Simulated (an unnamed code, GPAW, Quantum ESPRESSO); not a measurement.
# Bands by layer and vacuum level of the (100) face of bcc Na (6-atom slab), part 3 of 8

Aim: the bands that angle-resolved photoemission would see on the (100) face of bcc Na (6-atom slab), and the vacuum level.

unnamed code, Quantum ESPRESSO 7.5 and GPAW 26.7.0; DFT, LDA, plane-wave PAW, default files, scalar-relativistic (the session's first sound run).

So far, work function, upper face (eV): step 3 (relaxing the atoms) 2.79.

### Step 4. Bands by layer (continued)

Sums over each group's atoms; left-over states aren't shared out by site. Site centres, by row:

| group | element | shell | occupied states | centre of occupied part (eV) | centre up to the window's top (eV) |
| --- | --- | --- | --- | --- | --- |
| layer 1 | Na | 3s | 0.9471 | -1.108 | 0.1171 |
| layer 1 | Na | 2p | 5.998 | -25.32 | -25.32 |
| layer 2 | Na | 3s | 0.9714 | -1.481 | -0.1145 |
| layer 2 | Na | 2p | 5.997 | -24.96 | -24.96 |
| layer 3 | Na | 3s | 0.9738 | -1.405 | -0.101 |
| layer 3 | Na | 2p | 5.997 | -24.95 | -24.95 |
| middle | Na | 3s | 0.9738 | -1.405 | -0.101 |
| middle | Na | 2p | 5.997 | -24.95 | -24.95 |
| other layers | Na | 3s | 1.919 | -1.297 | 0.003664 |
| other layers | Na | 2p | 11.99 | -25.14 | -25.14 |

Recipe: projected DOS times atomic cross section and asymmetry factor (unpolarised light, 60° from the beam), occupied states only, Fermi edge at 77 K, a Lorentzian width of 0.2 eV growing by 0.08 eV per eV of binding energy, and a resolution of 0.45 eV. Each atom is damped by exp[−depth/(λ cos θ)], θ = 45° from the normal, λ from the universal curve. Curves are cut 10 eV under the photon energy, above any shell that the free atom's threshold puts out of reach, or at the lower edge of the window: 11.2 eV at 21.2 eV, 27.4 eV at 40.8 eV, 27.4 eV at 1486.7 eV and 27.4 eV at 9251.7 eV. A star in tables and legends marks shells that hold the states left over by the projection (0.5 % of the filled ones), a stand-in for orbitals that the files don't project on. Matrix elements of the solid and inelastic losses aren't modelled, nor non-dipole terms, which matter above 3 keV.

Share of each shell in the spectrum's area (%), by photon energy:

| shell | 21.2 eV | 40.8 eV | 1486.7 eV | 9251.7 eV |
| --- | --- | --- | --- | --- |
| Na 3s | 98.3 | 1.2 | 3.5 | 17.9 |
| Na 2p | 0.0 | 98.7 | 96.5 | 82.1 |
| Na 3p* | 1.7 | 0.0 | 0.0 | 0.0 |

Cross sections used, in Mb an electron:

| shell | 21.2 eV | 40.8 eV | 1486.7 eV | 9251.7 eV |
| --- | --- | --- | --- | --- |
| Na 3s | 0.098 | 0.046 | 8.5e-5 | 5.8e-7 |
| Na 2p | - | 0.74 | 4.4e-4 | 5.2e-7 |
| Na 3p* | 0.046 | 0.032 | 5.3e-6 | 6.4e-9 |

Regions along c: top from 15.4 to 22.1 Å, middle from 11.4 to 15.3 Å.

States with weight above 0.08 nearest the zero at M of the zone, within the window kept, -3.2 to 3.1 eV (levels that the program groups as degenerate share a row):

| E (eV) | weight, total | weight, top | weight, middle |
| --- | --- | --- | --- |
| 0.74 | 2.00 | 0.51 | 0.98 |
| 1.11 | 2.00 | 0.53 | 0.93 |
| 1.21 | 2.00 | 0.86 | 0.27 |
| 1.68 | 2.00 | 0.76 | 0.48 |
| 2.21 | 2.00 | 0.64 | 0.72 |
| 2.68 | 2.00 | 0.72 | 0.55 |

States with weight above 0.08 nearest the zero at Γ of the zone, within the window kept, -3.2 to 3.1 eV (levels that the program groups as degenerate share a row):

| E (eV) | weight, total | weight, top | weight, middle |
| --- | --- | --- | --- |
| -3.16 | 1.00 | 0.25 | 0.50 |
| -2.62 | 1.00 | 0.43 | 0.13 |
| -1.57 | 1.00 | 0.33 | 0.34 |
| -0.42 | 1.00 | 0.38 | 0.24 |
| 0.72 | 1.00 | 0.41 | 0.16 |
| 1.81 | 1.00 | 0.34 | 0.19 |
| 2.51 | 1.00 | 0.17 | 0.05 |

States with weight above 0.08 nearest the zero at X of the zone, within the window kept, -3.2 to 3.1 eV (levels that the program groups as degenerate share a row):

| E (eV) | weight, total | weight, top | weight, middle |
| --- | --- | --- | --- |
| -1.09 | 2.00 | 0.51 | 0.98 |
| -0.56 | 2.00 | 0.85 | 0.31 |
| 0.47 | 2.00 | 0.66 | 0.67 |
| 1.57 | 2.00 | 0.77 | 0.46 |
| 2.75 | 2.00 | 0.80 | 0.36 |

The largest force component on a free atom is 0.021 eV/Å, so the atoms are at rest for these settings too. The work function differs by 0.06 eV from that of the relaxation's coarser mesh, a measure of the mesh error. At the Fermi level the DOS is 3.09 states/eV a cell, and on the broadened curves Na 3s holds 89 % of the total there.

### Step 5. The same cell in Quantum ESPRESSO

This step: DFT, LDA, plane waves, ultrasoft GBRV pseudopotentials, scalar-relativistic (Quantum ESPRESSO 7.5).

The main run's cell is run in Quantum ESPRESSO, with other potentials, to see which digits hang on the program.

File scf.in:

```
&control
  calculation = 'scf'
  prefix = 'pes'
  outdir = './tmp'
  pseudo_dir = './pp'
  tprnfor = .true.
/
&system
  ibrav = 0
  nat = 6
  ntyp = 1
  ecutwfc = 40.0
  ecutrho = 200.0
  occupations = 'smearing'
  nbnd = 41
  smearing = 'fd'
  degauss = 0.00367
/
&electrons
  conv_thr = 6e-09
  mixing_beta = 0.3
  electron_maxstep = 120
  mixing_mode = 'local-TF'
/
ATOMIC_SPECIES
Na 22.9898 na_lda_v1.5.uspp.F.UPF
CELL_PARAMETERS angstrom
 4.282000000 0.000000000 0.000000000
 0.000000000 4.282000000 0.000000000
 0.000000000 0.000000000 26.705000000
ATOMIC_POSITIONS crystal
Na 1.000000000 1.000000000 0.678467290
Na 0.500000000 0.500000000 0.609706489
Na 1.000000000 1.000000000 0.540086126
Na 0.500000000 0.500000000 0.459913874
Na 1.000000000 1.000000000 0.390293511
Na 0.500000000 0.500000000 0.321532710
K_POINTS automatic
10 10 1 0 0 0
```

Started as:

```bash
$ OMP_NUM_THREADS=1 mpirun -n 8 pw.x -nk 8 -in scf.in > scf.out
```

Numbers of over 12 decimals in the logs are rounded to 6 here.

Output:

```text
Program PWSCF v.7.5 starts

     This program is part of the open-source Quantum ESPRESSO suite
     for quantum simulation of materials; please cite
         "P. Giannozzi et al., J. Phys.:Condens. Matter 21 395502 (2009);
         "P. Giannozzi et al., J. Phys.:Condens. Matter 29 465901 (2017);
         "P. Giannozzi et al., J. Chem. Phys. 152 154105 (2020);
          URL
     in publications or presentations arising from this work. More details at

     Parallel version (MPI & OpenMP), running on       8 processor cores
     Number of MPI processes:                 8
     Threads/MPI process:                     1

     MPI processes distributed on     1 nodes
     6858 MiB available memory on the printing compute node when the environment starts

     Current dimensions of program PWSCF are:
     Max number of different atomic species (ntypx) = 10
     Max number of k-points (npk) =  40000
     Max angular momentum in pseudopotentials (lmaxx) =  4
     Message from routine setup:
     using ibrav=0 with symmetry is DISCOURAGED, use correct ibrav instead

     K-points division:     npool     =       8
     Subspace diagonalization in iterative solution of the eigenvalue problem:
     a serial algorithm will be used

     G-vector sticks info
     --------------------
     sticks:   dense  smooth     PW     G-vecs:    dense   smooth      PW
     Sum        1041     845    241               157939   112887   18127

     Using Slab Decomposition

     bravais-lattice index     =            0
     lattice parameter (alat)  =       8.0918  a.u.
     unit-cell volume          =    3304.3231 (a.u.)^3
     number of atoms/cell      =            6
     number of atomic types    =            1
     number of electrons       =        54.00
     number of Kohn-Sham states=           41
     kinetic-energy cutoff     =      40.0000  Ry
     charge density cutoff     =     200.0000  Ry
     scf convergence threshold =      6.0E-09
     mixing beta               =       0.3000
     number of iterations used =            8  local-TF  mixing
     Exchange-correlation=  SLA  PZ   NOGX NOGC
                           (   1   1   0   0   0   0   0)

     celldm(1)=   8.091807  celldm(2)=   0.000000  celldm(3)=   0.000000
     celldm(4)=   0.000000  celldm(5)=   0.000000  celldm(6)=   0.000000

     crystal axes: (cart. coord. in units of alat)
               a(1) = (   1.000000   0.000000   0.000000 )
               a(2) = (   0.000000   1.000000   0.000000 )
               a(3) = (   0.000000   0.000000   6.236572 )

     reciprocal axes: (cart. coord. in units 2 pi/alat)
               b(1) = (  1.000000  0.000000  0.000000 )
               b(2) = (  0.000000  1.000000  0.000000 )
               b(3) = (  0.000000  0.000000  0.160345 )

     PseudoPot. # 1 for Na read from file:
     ./pp/na_lda_v1.5.uspp.F.UPF
     Pseudo is Ultrasoft, Zval =  9.0
     Generated by new atomic code, or converted to UPF format
     Using radial grid of  819 points,  5 beta functions with:
                l(1) =   0
                l(2) =   0
                l(3) =   1
                l(4) =   1
                l(5) =   2
     Q(r) pseudized with  8 coefficients,  rinner =    1.250   1.250   1.250
                                                       1.250   1.250

     atomic species   valence    mass     pseudopotential
     Na                9.00    22.98980     Na( 1.00)

     16 Sym. Ops., with inversion, found ( 8 have fractional translation)

   Cartesian axes

     site n.     atom                  positions (alat units)
         1        Na     tau(   1) = (   1.0000000   1.0000000   4.2313099  )
         2        Na     tau(   2) = (   0.5000000   0.5000000   3.8024782  )
         3        Na     tau(   3) = (   1.0000000   1.0000000   3.3682858  )
         4        Na     tau(   4) = (   0.5000000   0.5000000   2.8682858  )
         5        Na     tau(   5) = (   1.0000000   1.0000000   2.4340935  )
         6        Na     tau(   6) = (   0.5000000   0.5000000   2.0052618  )

     number of k points=    21  Fermi-Dirac smearing, width (Ry)=  0.0037
                       cart. coord. in units 2pi/alat
        k(    1) = (   0.0000000   0.0000000   0.0000000), wk =   0.0200000
        k(    2) = (   0.0000000   0.1000000   0.0000000), wk =   0.0800000
        k(    3) = (   0.0000000   0.2000000   0.0000000), wk =   0.0800000
        k(    4) = (   0.0000000   0.3000000   0.0000000), wk =   0.0800000
        k(    5) = (   0.0000000   0.4000000   0.0000000), wk =   0.0800000
        k(    6) = (   0.0000000  -0.5000000   0.0000000), wk =   0.0400000
        k(    7) = (   0.1000000   0.1000000   0.0000000), wk =   0.0800000
        k(    8) = (   0.1000000   0.2000000   0.0000000), wk =   0.1600000
        k(    9) = (   0.1000000   0.3000000   0.0000000), wk =   0.1600000
        k(   10) = (   0.1000000   0.4000000   0.0000000), wk =   0.1600000
        k(   11) = (   0.1000000  -0.5000000   0.0000000), wk =   0.0800000
        k(   12) = (   0.2000000   0.2000000   0.0000000), wk =   0.0800000
        k(   13) = (   0.2000000   0.3000000   0.0000000), wk =   0.1600000
        k(   14) = (   0.2000000   0.4000000   0.0000000), wk =   0.1600000
        k(   15) = (   0.2000000  -0.5000000   0.0000000), wk =   0.0800000
        k(   16) = (   0.3000000   0.3000000   0.0000000), wk =   0.0800000
        k(   17) = (   0.3000000   0.4000000   0.0000000), wk =   0.1600000
        k(   18) = (   0.3000000  -0.5000000   0.0000000), wk =   0.0800000
        k(   19) = (   0.4000000   0.4000000   0.0000000), wk =   0.0800000
        k(   20) = (   0.4000000  -0.5000000   0.0000000), wk =   0.0800000
        k(   21) = (  -0.5000000  -0.5000000   0.0000000), wk =   0.0200000

     Dense  grid:   157939 G-vectors     FFT dimensions: (  40,  40, 240)

     Smooth grid:   112887 G-vectors     FFT dimensions: (  36,  36, 216)

     Initial potential from superposition of free atoms

     starting charge      53.9669, renormalised to      54.0000

     negative rho (up, down):  8.334E-04 0.000E+00
     Starting wfcs are   30 randomized atomic wfcs +   11 random wfcs

     Self-consistent Calculation

     iteration #  1     ecut=    40.00 Ry     beta= 0.30
     Davidson diagonalization with overlap
     ethr =  1.00E-02,  avg # of iterations =  8.3

     Threshold (ethr) on eigenvalues was too large:
[...]
estimated scf accuracy    <       0.00033198 Ry

     iteration # 10     ecut=    40.00 Ry     beta= 0.30
     Davidson diagonalization with overlap
     ethr =  4.29E-07,  avg # of iterations =  6.0

     negative rho (up, down):  6.266E-04 0.000E+00

     total energy              =    -570.73569138 Ry
     estimated scf accuracy    <       0.00003904 Ry

     iteration # 11     ecut=    40.00 Ry     beta= 0.30
     Davidson diagonalization with overlap
     ethr =  7.23E-08,  avg # of iterations =  2.2

     negative rho (up, down):  1.191E-06 0.000E+00

     total energy              =    -570.73568974 Ry
     estimated scf accuracy    <       0.00002563 Ry

     iteration # 12     ecut=    40.00 Ry     beta= 0.30
     Davidson diagonalization with overlap
     ethr =  4.75E-08,  avg # of iterations =  7.8

     negative rho (up, down):  6.462E-05 0.000E+00

     total energy              =    -570.73569180 Ry
     estimated scf accuracy    <       0.00000066 Ry

     iteration # 13     ecut=    40.00 Ry     beta= 0.30
     Davidson diagonalization with overlap
     ethr =  1.23E-09,  avg # of iterations =  3.1

     negative rho (up, down):  3.507E-05 0.000E+00

     total energy              =    -570.73569303 Ry
     estimated scf accuracy    <       0.00000030 Ry

     iteration # 14     ecut=    40.00 Ry     beta= 0.30
     Davidson diagonalization with overlap
     ethr =  5.47E-10,  avg # of iterations =  3.2

     negative rho (up, down):  1.175E-05 0.000E+00

     total energy              =    -570.73569302 Ry
     estimated scf accuracy    <       0.00000002 Ry

     iteration # 15     ecut=    40.00 Ry     beta= 0.30
     Davidson diagonalization with overlap
     ethr =  3.09E-11,  avg # of iterations =  2.5

     negative rho (up, down):  2.957E-06 0.000E+00

     total energy              =    -570.73569301 Ry
     estimated scf accuracy    <          8.2E-09 Ry

     iteration # 16     ecut=    40.00 Ry     beta= 0.30
     Davidson diagonalization with overlap
     ethr =  1.53E-11,  avg # of iterations =  2.4

     negative rho (up, down):  2.413E-06 0.000E+00

     End of self-consistent calculation

          k = 0.0000 0.0000 0.0000 ( 14161 PWs)   bands (ev):

   -53.6618 -53.6618 -53.2928 -53.2927 -53.2875 -53.2862 -26.1677 -26.1677
   -26.1540 -26.1540 -26.1540 -26.1540 -25.8028 -25.8024 -25.8024 -25.8014
   -25.7981 -25.7981 -25.7929 -25.7832 -25.7832 -25.7806 -25.7767 -25.7767
    -4.0145  -3.4731  -2.4244  -1.2804  -0.1347   0.9517   1.6522   2.4313
     2.4883   3.5872   3.7605   3.7605   3.9048   4.0271   4.0788   4.2217
     4.2217

          k = 0.0000 0.1000 0.0000 ( 14085 PWs)   bands (ev):

   -53.6618 -53.6618 -53.2928 -53.2926 -53.2875 -53.2863 -26.1677 -26.1677
   -26.1544 -26.1544 -26.1540 -26.1540 -25.8047 -25.8018 -25.8016 -25.8011
   -25.8003 -25.7977 -25.7906 -25.7848 -25.7835 -25.7792 -25.7773 -25.7773
    -3.9299  -3.3893  -2.3420  -1.1993  -0.0561   1.0285   1.7300   2.3562
     2.5470   2.5795   2.9580   3.8309   3.9240   3.9591   4.1034   4.2919
     4.5654

          k = 0.0000 0.2000 0.0000 ( 14108 PWs)   bands (ev):

   -53.6617 -53.6617 -53.2926 -53.2925 -53.2875 -53.2864 -26.1677 -26.1677
   -26.1555 -26.1555 -26.1538 -26.1538 -25.8067 -25.8045 -25.8010 -25.8008
   -25.8001 -25.7967 -25.7876 -25.7864 -25.7844 -25.7789 -25.7785 -25.7778
    -3.6771  -3.1386  -2.0954  -0.9564   0.1772   1.0993   1.3060   1.6307
     2.0139   2.6541   2.8216   2.8314   3.8035   4.0424   4.1686   4.3597
     4.5025

          k = 0.0000 0.3000 0.0000 ( 14130 PWs)   bands (ev):

   -53.6617 -53.6617 -53.2925 -53.2924 -53.2874 -53.2866 -26.1677 -26.1677
[...]
4.7137

          k = 0.0000 0.4000 0.0000 ( 14116 PWs)   bands (ev):

[...]
4.8918

          k = 0.0000-0.5000 0.0000 ( 14052 PWs)   bands (ev):

[...]
4.5154

          k = 0.1000 0.1000 0.0000 ( 14095 PWs)   bands (ev):

[...]
4.4201

          k = 0.1000 0.2000 0.0000 ( 14099 PWs)   bands (ev):

[...]
4.4812

          k = 0.1000 0.3000 0.0000 ( 14105 PWs)   bands (ev):

[...]
4.8361

          k = 0.1000 0.4000 0.0000 ( 14092 PWs)   bands (ev):

[...]
4.3604

          k = 0.1000-0.5000 0.0000 ( 14090 PWs)   bands (ev):

[...]
4.5330

          k = 0.2000 0.2000 0.0000 ( 14085 PWs)   bands (ev):

[...]
4.3771

          k = 0.2000 0.3000 0.0000 ( 14101 PWs)   bands (ev):

[...]
4.0861

          k = 0.2000 0.4000 0.0000 ( 14119 PWs)   bands (ev):

[...]
4.1695

          k = 0.2000-0.5000 0.0000 ( 14110 PWs)   bands (ev):

[...]
4.0910

          k = 0.3000 0.3000 0.0000 ( 14114 PWs)   bands (ev):

[...]
3.9359

          k = 0.3000 0.4000 0.0000 ( 14147 PWs)   bands (ev):

[...]
3.7166

          k = 0.3000-0.5000 0.0000 ( 14170 PWs)   bands (ev):

[...]
3.7979

          k = 0.4000 0.4000 0.0000 ( 14166 PWs)   bands (ev):

[...]
3.6086

          k = 0.4000-0.5000 0.0000 ( 14156 PWs)   bands (ev):

[...]
-25.7981 -25.7981 -25.7896 -25.7896 -25.7836 -25.7836 -25.7767 -25.7767
    -0.6661  -0.6661  -0.1563  -0.1563   0.8409   0.8409   0.9678   0.9678
     1.4957   1.4957   1.9320   1.9320   2.5123   2.5123   3.0732   3.0732
     3.7107

          k =-0.5000-0.5000 0.0000 ( 14224 PWs)   bands (ev):

   -53.6616 -53.6616 -53.2922 -53.2922 -53.2871 -53.2871 -26.1669 -26.1669
   -26.1580 -26.1580 -26.1580 -26.1580 -25.8106 -25.8106 -25.8042 -25.8042
   -25.7985 -25.7985 -25.7889 -25.7889 -25.7847 -25.7847 -25.7763 -25.7763
    -0.1170  -0.1170   0.2569   0.2569   0.3568   0.3568   0.8272   0.8272
     1.3576   1.3576   1.8238   1.8238   2.4901   2.4901   2.8690   2.8690
     3.7085

     the Fermi energy is    -0.8565 ev

!    total energy              =    -570.73569302 Ry
     estimated scf accuracy    <          3.0E-09 Ry
     smearing contrib. (-TS)   =      -0.00182378 Ry
     internal energy E=F+TS    =    -570.73386924 Ry

     The total energy is F=E-TS. E is the sum of the following terms:
     one-electron contribution =   -2068.32820464 Ry
     hartree contribution      =    1030.67506712 Ry
     xc contribution           =     -83.36416394 Ry
     ewald contribution        =     550.28343222 Ry

     convergence has been achieved in  16 iterations

     Forces acting on atoms (cartesian axes, Ry/au):

     atom    1 type  1   force =     0.00000000    0.00000000    0.00067662
     atom    2 type  1   force =     0.00000000    0.00000000   -0.00079147
     atom    3 type  1   force =     0.00000000    0.00000000   -0.00384631
     atom    4 type  1   force =     0.00000000    0.00000000    0.00384631
     atom    5 type  1   force =     0.00000000    0.00000000    0.00079147
     atom    6 type  1   force =     0.00000000    0.00000000   -0.00067662

     Total force =     0.005635     Total SCF correction =     0.000170

     XML data file, charge density, pseudopotentials, collected wavefunctions

     Called by init_run:

     Called by electrons:

     Called by c_bands:

     Called by *egterg:

     Called by h_psi:

     General routines

     Parallel routines

=------------------------------------------------------------------------------=
   JOB DONE.
=------------------------------------------------------------------------------=
```

Hardware: 8 MPI ranks of Arm Neoverse N1, shared host.

This step gave:

```yaml
free_energy: -7765.2547 eV
fermi_energy: -0.8565 eV
```

### Step 6. Quantum ESPRESSO: planar potential

pp.x writes the bare plus Hartree potential and average.x takes its planar mean, whose flat part in the vacuum is the vacuum level.

File pp.in:

```
&inputpp
  prefix = 'pes'
  outdir = './tmp'
  filplot = 'v.dat'
  plot_num = 11
/
```

File average.in:

```
1
v.dat
1.0
400
3
3.779
```

Started as:

```bash
$ OMP_NUM_THREADS=1 pp.x -in pp.in > pp.out
$ OMP_NUM_THREADS=1 average.x < average.in > average.out
```

Output:

```text
[banner, memory and clock lines left out]
Program POST-PROC v.7.5 starts

          URL

     ./tmp/pes.save/

     IMPORTANT: XC functional enforced from input :
     Exchange-correlation= PZ
                           (   1   1   0   0   0   0   0)
     Any further DFT definition will be discarded
     Please, verify this is what you really want

     G-vector sticks info

     negative rho (up, down):  2.413E-06 0.000E+00

     Calling punch_plot, plot_num =  11
     Writing data to file  v.dat
     Message from routine chdens:
     namelist plot not found or invalid, exiting
```

Hardware: 1 MPI rank.

Numbers from this step:

* work function, upper face: 2.847 eV
* work function, lower face: 2.847 eV

The planar mean, electrostatic potential oscillates, so the rows of the table below give means over windows of 1.87 Å about each position, cut where the curve ends. Its maxima inside the range that stand out by 2 % of the span (Å: eV): 8.6: 17.4, 10.4: 17.6, 12.3: 17.7, 14.4: 17.7, 16.3: 17.6, 18.1: 17.4. Its minima: 7.8: 1.08, 9.4: 0.453, 11.5: 0.520, 13.6: 1.01, 15.2: 0.520, 17.3: 0.453, 18.9: 1.08.

From the Fermi level. Table of planar mean, electrostatic potential by z; means over each step:

z (Å), planar mean, electrostatic potential (eV) and a bar from the least value:
```
     0.94        2.8 ###
     2.81        2.8 ###
     4.68        2.8 ###
     6.54        2.5 ##
     8.42        8.2 ##############################
    10.29        8.0 #############################
    12.16        8.2 ##############################
    14.03        8.1 ##############################
    15.90        8.1 #############################
    17.77        8.0 #############################
    19.64        2.2 
    21.50        2.8 ###
    23.38        2.8 ###
    25.25        2.8 ###
```

[end of part 3 of 8]

[Logs are printed without paths, hosts, clocks, repeated set-up lines and the standing remarks that a program may print on its own settings, such as how far it seeks lower states.]

[Hosts, paths, dates, database ids (printed as entryN), source tags and the programs' standing remarks are cut or masked in the printed files.]

[Maps of the electrostatic potential energy from the unnamed code leave out the sawtooth potential of an applied field or a dipole correction, so their vacuum need not be flat; work functions include it.]
